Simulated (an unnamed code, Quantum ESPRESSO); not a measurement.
**CaH2O2 (Portlandite): modes at Γ and the response to a field**

Which modes does CaH2O2 (Portlandite) have at the zone centre?

Program: Quantum ESPRESSO 7.5. Level of theory: DFT LDA, scalar-relativistic, plane waves, JTH PAW pseudopotentials. Results are calculated unless marked as measured.

## Step 1: The structure

It takes space group P-3m1 (No. 164, trigonal). Conventional cell: a = 3.589 Å, b = 3.589 Å, c = 4.911 Å, α = 90.00°, β = 90.00°, γ = 120.00°. Nearest to Ca lie 6 O at 2.37 Å. Nearest to H lie 1 O at 0.95 Å. O has 1 H at 0.95 Å and 3 Ca at 2.37 Å nearest. Farther neighbours and most contacts between anions are not listed.

Coordinates:

```cif
data_structure
_symmetry_space_group_name_H-M 'P 1'
_symmetry_Int_Tables_number 1
_cell_length_a 3.5890
_cell_length_b 3.5890
_cell_length_c 4.9110
_cell_angle_alpha 90.000
_cell_angle_beta 90.000
_cell_angle_gamma 120.000
_cell_volume 54.78
loop_
_atom_site_label
_atom_site_type_symbol
_atom_site_fract_x
_atom_site_fract_y
_atom_site_fract_z
_atom_site_occupancy
Ca1 Ca 0.00000 0.00000 0.00000 1
H2 H 0.33333 0.66667 0.57150 1
H3 H 0.66667 0.33333 0.42850 1
O4 O 0.33333 0.66667 0.76590 1
O5 O 0.66667 0.33333 0.23410 1
```

## Step 2: A probe with smearing

Before anything dear is run, a loose run with smearing shows whether this is a metal and how far the cell is from rest.

Input file probe.in:

```
&CONTROL
  calculation = 'scf'
  prefix      = 'x'
  outdir      = './tmp'
  pseudo_dir  = './pseudo'
  tprnfor     = .true.
  tstress     = .true.
  verbosity   = 'high'
/
&SYSTEM
  ibrav       = 0
  nat         = 5
  ntyp        = 3
  ecutwfc     = 50.0
  ecutrho     = 250.0
  occupations = 'smearing'
  smearing    = 'gaussian'
  degauss     = 0.01
/
&ELECTRONS
  conv_thr         = 1.0d-07
  mixing_beta      = 0.7
  electron_maxstep = 100
/
ATOMIC_SPECIES
 Ca     40.0780  Ca.upf
 H       1.0080  H.upf
 O      15.9990  O.upf
CELL_PARAMETERS angstrom
     3.589000000    0.000000000    0.000000000
    -1.794500000    3.108165170    0.000000000
     0.000000000    0.000000000    4.911000000
ATOMIC_POSITIONS crystal
 Ca     0.000000000   0.000000000   0.000000000
 H      0.333333330   0.666666670   0.571500000
 H      0.666666670   0.333333330   0.428500000
 O      0.333333330   0.666666670   0.765900000
 O      0.666666670   0.333333330   0.234100000
K_POINTS automatic
 6 6 4 0 0 0
```

Launch:

```
$ OMP_NUM_THREADS=1 mpirun -n 4 pw.x -nk 4 -in probe.in > probe.out
```

The log of the run:

```text
[banners, grids, parts of the stress and lines that vanish by symmetry left out]
Program PWSCF v.7.5
     file Ca.upf: wavefunction(s)  4S 3P 0P 3D 0D renormalized
     file H.upf: wavefunction(s)  1S 0S 0P renormalized
[...]
kinetic-energy cutoff     =      50.0000  Ry
     charge density cutoff     =     250.0000  Ry
     scf convergence threshold =      1.0E-07
[...]
Exchange-correlation= SLA PW NOGX NOGC
                           (   1   4   0   0   0   0   0)
[...]
12 Sym. Ops., with inversion, found
[...]
(     0          1          0      )
                  (     0          0          1      )
[...]
(  0.0000000  1.0000000  0.0000000 )
                  (  0.0000000  0.0000000  1.0000000 )
[...]
(    -1         -1          0      )
                  (     0          0         -1      )
[...]
( -0.8660254 -0.5000000  0.0000000 )
                  (  0.0000000  0.0000000  1.0000000 )
[...]
number of k points=    24  Gaussian smearing, width (Ry)=  0.0100
[...]
End of self-consistent calculation
[...]
the Fermi energy is     3.8798 ev
!    total energy              =    -214.36613852 Ry
[...]
convergence has been achieved in   9 iterations
[...]
atom    1 type  1   force =     0.00000000    0.00000000    0.00000000
     atom    2 type  2   force =     0.00000000    0.00000000   -0.04695067
     atom    3 type  2   force =     0.00000000    0.00000000    0.04695067
     atom    4 type  3   force =     0.00000000    0.00000000    0.05466507
     atom    5 type  3   force =     0.00000000    0.00000000   -0.05466507
[...]
Total force =     0.101908     Total SCF correction =     0.000048
[...]
total   stress  (Ry/bohr**3)                   (kbar)     P=      -27.61
[...]
XML data file, charge density, pseudopotentials, collected wavefunctions

   JOB DONE.
```

Wall time 5.4 s (4 MPI ranks of Arm Neoverse V1, shared host).

This step gave:

```
volume per atom   : 10.96 Å³
pressure          : -2.761 GPa
gap on the k-mesh : 3.948 eV
```

A gap of 3.9 eV opens on this mesh, so the crystal is taken as an insulator; the start stands at -2.8 GPa.

## Step 3: Relaxation

The harmonic expansion starts where the forces on the atoms vanish, and stress shifts the frequencies, so cell and atoms are relaxed with tight thresholds.

Input file relax.in:

```
&CONTROL
  calculation   = 'vc-relax'
  prefix        = 'x'
  outdir        = './tmp'
  pseudo_dir    = './pseudo'
  tprnfor       = .true.
  tstress       = .true.
  forc_conv_thr = 2.0d-05
  etot_conv_thr = 1.0d-07
  nstep         = 40
/
&SYSTEM
  ibrav       = 0
  nat         = 5
  ntyp        = 3
  ecutwfc     = 50.0
  ecutrho     = 250.0
  occupations = 'fixed'
  nbnd        = 14
/
&ELECTRONS
  conv_thr         = 1.0d-11
  mixing_beta      = 0.7
  electron_maxstep = 100
/
&IONS
/
&CELL
  press_conv_thr = 0.1
/
ATOMIC_SPECIES
 Ca     40.0780  Ca.upf
 H       1.0080  H.upf
 O      15.9990  O.upf
CELL_PARAMETERS angstrom
     3.589000000    0.000000000    0.000000000
    -1.794500000    3.108165170    0.000000000
     0.000000000    0.000000000    4.911000000
ATOMIC_POSITIONS crystal
 Ca     0.000000000   0.000000000   0.000000000
 H      0.333333330   0.666666670   0.571500000
 H      0.666666670   0.333333330   0.428500000
 O      0.333333330   0.666666670   0.765900000
 O      0.666666670   0.333333330   0.234100000
K_POINTS automatic
 6 6 4 0 0 0
```

Launch:

```
$ OMP_NUM_THREADS=1 mpirun -n 4 pw.x -nk 4 -in relax.in > relax.out
```

The log of the run:

```text
[banners, grids, parts of the stress and lines that vanish by symmetry left out]
[banner, memory and clock lines left out]
Program PWSCF v.7.5

[...]
kinetic-energy cutoff     =      50.0000  Ry
     charge density cutoff     =     250.0000  Ry
     scf convergence threshold =      1.0E-11
[...]
energy convergence thresh.=      1.0E-07
     force convergence thresh. =      2.0E-05
     press convergence thresh. =      1.0E-01
     Exchange-correlation= SLA PW NOGX NOGC
                           (   1   4   0   0   0   0   0)
[...]
12 Sym. Ops., with inversion, found
[...]
number of k points=    24
[...]
End of self-consistent calculation
[...]
highest occupied, lowest unoccupied level (ev):     2.5249    6.4732
!    total energy              =    -214.36613853 Ry
[...]
convergence has been achieved in  12 iterations
[...]
atom    1 type  1   force =     0.00000000    0.00000000    0.00000000
     atom    2 type  2   force =     0.00000000    0.00000000   -0.04699140
     atom    3 type  2   force =    -0.00000000   -0.00000000    0.04699140
     atom    4 type  3   force =     0.00000000   -0.00000000    0.05461649
     atom    5 type  3   force =     0.00000000   -0.00000000   -0.05461649
     Total force =     0.101894     Total SCF correction =     0.000001
[...]
total   stress  (Ry/bohr**3)                   (kbar)     P=      -27.81
[...]
number of bfgs steps    =   0
[...]
CELL_PARAMETERS (angstrom)
[...]
ATOMIC_POSITIONS (crystal)
Ca               0.0000000000        0.0000000000        0.0000000000
H                0.3333333300        0.6666666700        0.5664365147
H                0.6666666700        0.3333333300        0.4335634853
O                0.3333333300        0.6666666700        0.7717851156
[...]
New effective cutoffs (rho, wfc):  253.68   50.89
[...]
End of self-consistent calculation
[...]
highest occupied, lowest unoccupied level (ev):     2.6899    6.4810
!    total energy              =    -214.36660539 Ry
[...]
convergence has been achieved in  10 iterations
[...]
atom    1 type  1   force =     0.00000000    0.00000000    0.00000000
     atom    2 type  2   force =    -0.00000000   -0.00000000    0.05212109
     atom    3 type  2   force =     0.00000000    0.00000000   -0.05212109
     atom    4 type  3   force =    -0.00000000    0.00000000   -0.05515406
     atom    5 type  3   force =     0.00000000   -0.00000000    0.05515406
     Total force =     0.107318     Total SCF correction =     0.000003
[...]
total   stress  (Ry/bohr**3)                   (kbar)     P=      -59.33
[...]
number of bfgs steps    =   1
[...]
CELL_PARAMETERS (angstrom)
[...]
ATOMIC_POSITIONS (crystal)
[...]
New effective cutoffs (rho, wfc):  256.28   51.39
[...]
End of self-consistent calculation
[...]
highest occupied, lowest unoccupied level (ev):     2.8301    6.7793
!    total energy              =    -214.37148200 Ry
[...]
convergence has been achieved in   9 iterations
[...]
atom    1 type  1   force =     0.00000000    0.00000000    0.00000000
     atom    2 type  2   force =    -0.00000000   -0.00000000    0.00593126
     atom    3 type  2   force =    -0.00000000   -0.00000000   -0.00593126
     atom    4 type  3   force =     0.00000000    0.00000000   -0.01104129
[...]
total   stress  (Ry/bohr**3)                   (kbar)     P=       -2.50
[...]
number of bfgs steps    =  12
[...]
highest occupied, lowest unoccupied level (ev):     3.6851    8.0571
!    total energy              =    -214.37567029 Ry
[...]
convergence has been achieved in   8 iterations
[...]
Total force =     0.003201     Total SCF correction =     0.000003
[...]
total   stress  (Ry/bohr**3)                   (kbar)     P=       -1.02
[...]
number of bfgs steps    =  13
[...]
highest occupied, lowest unoccupied level (ev):     3.7025    8.0782
!    total energy              =    -214.37567622 Ry
[...]
convergence has been achieved in   7 iterations
[...]
Total force =     0.000740     Total SCF correction =     0.000004
[...]
total   stress  (Ry/bohr**3)                   (kbar)     P=       -0.15
[...]
number of bfgs steps    =  14
[...]
New effective cutoffs (rho, wfc):  281.74   56.91
[...]
highest occupied, lowest unoccupied level (ev):     3.7073    8.0850
!    total energy              =    -214.37567660 Ry
[...]
convergence has been achieved in   9 iterations
[...]
Total force =     0.000048     Total SCF correction =     0.000001
[...]
total   stress  (Ry/bohr**3)                   (kbar)     P=        0.01
[...]
number of bfgs steps    =  15
[...]
CELL_PARAMETERS (angstrom)
[...]
ATOMIC_POSITIONS (crystal)
[...]
New effective cutoffs (rho, wfc):  281.72   56.91
[...]
End of self-consistent calculation
[...]
highest occupied, lowest unoccupied level (ev):     3.7076    8.0855
!    total energy              =    -214.37567661 Ry
[...]
convergence has been achieved in   6 iterations
[...]
atom    3 type  2   force =     0.00000000   -0.00000000    0.00000066
     atom    4 type  3   force =     0.00000000    0.00000000   -0.00000220
     atom    5 type  3   force =     0.00000000    0.00000000    0.00000220
     Total force =     0.000003     Total SCF correction =     0.000001
[...]
total   stress  (Ry/bohr**3)                   (kbar)     P=        0.00
[...]
bfgs converged in  17 scf cycles and  16 bfgs steps
[...]
End of BFGS Geometry Optimization
     Final enthalpy           =    -214.3756766072 Ry
     File ./tmp/x.bfgs deleted, as requested
[...]
CELL_PARAMETERS (angstrom)
[...]
ATOMIC_POSITIONS (crystal)
[...]
O                0.3333333300        0.6666666700        0.7523155035
O                0.6666666700        0.3333333300        0.2476844965
[...]
Final scf calculation at the relaxed structure.
[...]
kinetic-energy cutoff     =      50.0000  Ry
     charge density cutoff     =     250.0000  Ry
     scf convergence threshold =      1.6E-13
[...]
press convergence thresh. =      1.0E-01
     Exchange-correlation= SLA PW NOGX NOGC
                           (   1   4   0   0   0   0   0)
[...]
12 Sym. Ops., with inversion, found
[...]
number of k points=    24
[...]
c_bands:  1 eigenvalues not converged
[...]
End of self-consistent calculation
[...]
highest occupied, lowest unoccupied level (ev):     3.7076    8.0855
!    total energy              =    -214.37449964 Ry
[...]
convergence has been achieved in  16 iterations
[...]
atom    1 type  1   force =    -0.00000000    0.00000000   -0.00000000
     atom    2 type  2   force =    -0.00000000   -0.00000000   -0.00015461
     atom    3 type  2   force =     0.00000000    0.00000000    0.00015461
     atom    4 type  3   force =     0.00000000   -0.00000000    0.00013141
     atom    5 type  3   force =    -0.00000000   -0.00000000   -0.00013141
     Total force =     0.000287     Total SCF correction =     0.000000
[...]
total   stress  (Ry/bohr**3)                   (kbar)     P=        0.95
[...]
XML data file, charge density, pseudopotentials, collected wavefunctions
```

Wall time 68 s (4 MPI ranks); 4.6 min of CPU time.

The steps of the relaxation:

```
step  energy less that of the first step (eV)  largest force (eV/Å)  pressure (GPa)  volume (Å³)
   1                                   0.0000                1.4042           -2.78        54.78
   2                                  -0.0064                1.4181           -5.93        54.01
   3                                  -0.0727                0.2839           -2.74        52.96
   4                                  -0.0852                0.2737           -0.57        51.84
   5                                  -0.0889                0.2537            0.12        51.26
   6                                  -0.0938                0.1774            0.68        50.60
   7                                  -0.1003                0.2402            1.02        49.94
   8                                  -0.1092                0.2511            1.19        49.22
   9                                  -0.1195                0.1705            1.05        48.43
  10                                  -0.1247                0.0513            0.47        48.19
  11                                  -0.1268                0.0398           -0.01        48.40
  12                                  -0.1284                0.1018           -0.27        48.62
  13                                  -0.1292                0.0984           -0.25        48.65
  14                                  -0.1297                0.0476           -0.10        48.55
  15                                  -0.1298                0.0098           -0.01        48.46
  16                                  -0.1298                0.0008            0.00        48.44
  17                                  -0.1298                0.0001            0.00        48.44
  18                                  -0.1138                0.0040            0.10        48.44
```

```
conventional cell, symmetrised  before  after   change
                         a (Å)   3.589  3.489   -2.8 %
                         b (Å)   3.589  3.489   -2.8 %
                         c (Å)   4.911  4.596   -6.4 %
              volume (Å³/atom)   10.96   9.69  -11.6 %
```

The atoms that moved most (Å, as changes of fractional coordinates times the final cell):

```
atom     dx     dy      dz  length
  H2  0.000  0.000  -0.149   0.149
  H3  0.000  0.000   0.149   0.149
  O4  0.000  0.000  -0.062   0.062
  O5  0.000  0.000   0.062   0.062
```

Final coordinates:

```xyz
5
Lattice="3.4886 0.0000 0.0000 -1.7443 3.0212 0.0000 0.0000 0.0000 4.5959" Properties=species:S:1:pos:R:3 pbc="T T T"
Ca    0.0000    0.0000    0.0000
H     0.0000    2.0141    2.4777
H     1.7443    1.0071    2.1182
O     0.0000    2.0141    3.4576
O     1.7443    1.0071    1.1383
```

The last row of the table of steps is pw.x's closing run on a basis chosen anew for the final cell, so its energy can jump.

Read from the output:

```
volume per atom   : 9.688 Å³
pressure          : 0.09467 GPa
gap on the k-mesh : 4.378 eV
```

The volume changes by -11.6 % from the cell with which this run began.

## Step 4: Self-consistent run for the response

The response is built on this ground state, so it is converged far tighter than an energy would need. With a gap, occupations are fixed, which also allows the response to an electric field.

Input file scf.in:

```
&CONTROL
  calculation = 'scf'
  prefix      = 'x'
  outdir      = './tmp'
  pseudo_dir  = './pseudo'
  tprnfor     = .true.
  tstress     = .true.
/
&SYSTEM
  ibrav       = 0
  nat         = 5
  ntyp        = 3
  ecutwfc     = 50.0
  ecutrho     = 250.0
  occupations = 'fixed'
  nbnd        = 14
/
&ELECTRONS
  conv_thr         = 1.0d-12
  mixing_beta      = 0.7
  electron_maxstep = 100
/
ATOMIC_SPECIES
 Ca     40.0780  Ca.upf
 H       1.0080  H.upf
 O      15.9990  O.upf
CELL_PARAMETERS angstrom
     3.488588382    0.000000000    0.000000000
    -1.744294191    3.021206163    0.000000000
     0.000000000    0.000000000    4.595890132
ATOMIC_POSITIONS crystal
 Ca     0.000000000   0.000000000   0.000000000
 H      0.333333333   0.666666667   0.539108712
 H      0.666666667   0.333333333   0.460891288
 O      0.333333333   0.666666667   0.752315504
 O      0.666666667   0.333333333   0.247684496
K_POINTS automatic
 6 6 4 0 0 0
```

Launch:

```
$ OMP_NUM_THREADS=1 mpirun -n 4 pw.x -nk 4 -in scf.in > scf.out
```

The log of the run:

```text
[banners, grids, parts of the stress and lines that vanish by symmetry left out]
[banner, memory and clock lines left out]
Program PWSCF v.7.5

[...]
kinetic-energy cutoff     =      50.0000  Ry
     charge density cutoff     =     250.0000  Ry
     scf convergence threshold =      1.0E-12
[...]
Exchange-correlation= SLA PW NOGX NOGC
                           (   1   4   0   0   0   0   0)
[...]
12 Sym. Ops., with inversion, found
[...]
number of k points=    24
[...]
End of self-consistent calculation
[...]
highest occupied, lowest unoccupied level (ev):     3.7076    8.0855
!    total energy              =    -214.37449962 Ry
[...]
convergence has been achieved in  15 iterations
[...]
atom    1 type  1   force =     0.00000000    0.00000000    0.00000000
     atom    2 type  2   force =     0.00000000    0.00000000   -0.00015469
     atom    3 type  2   force =    -0.00000000    0.00000000    0.00015469
     atom    4 type  3   force =     0.00000000    0.00000000    0.00013142
     atom    5 type  3   force =     0.00000000   -0.00000000   -0.00013142
     Total force =     0.000287     Total SCF correction =     0.000000
[...]
total   stress  (Ry/bohr**3)                   (kbar)     P=        0.95
[...]
XML data file, charge density, pseudopotentials, collected wavefunctions
```

Wall time 6.8 s (4 MPI ranks); 27 s of CPU time.

The cell stands at 0.095 GPa, close enough for phonons.

(Continued in part 2 of 4.)

[Host names and launcher messages were left out of these logs when they were recorded.]

[Logs are printed without paths, hosts, clocks, repeated set-up lines and the standing remarks that a program may print on its own settings, such as how far it seeks lower states.]

[Hosts, paths, dates, database ids (printed as entryN), source tags and the programs' standing remarks are cut or masked in the printed files.]
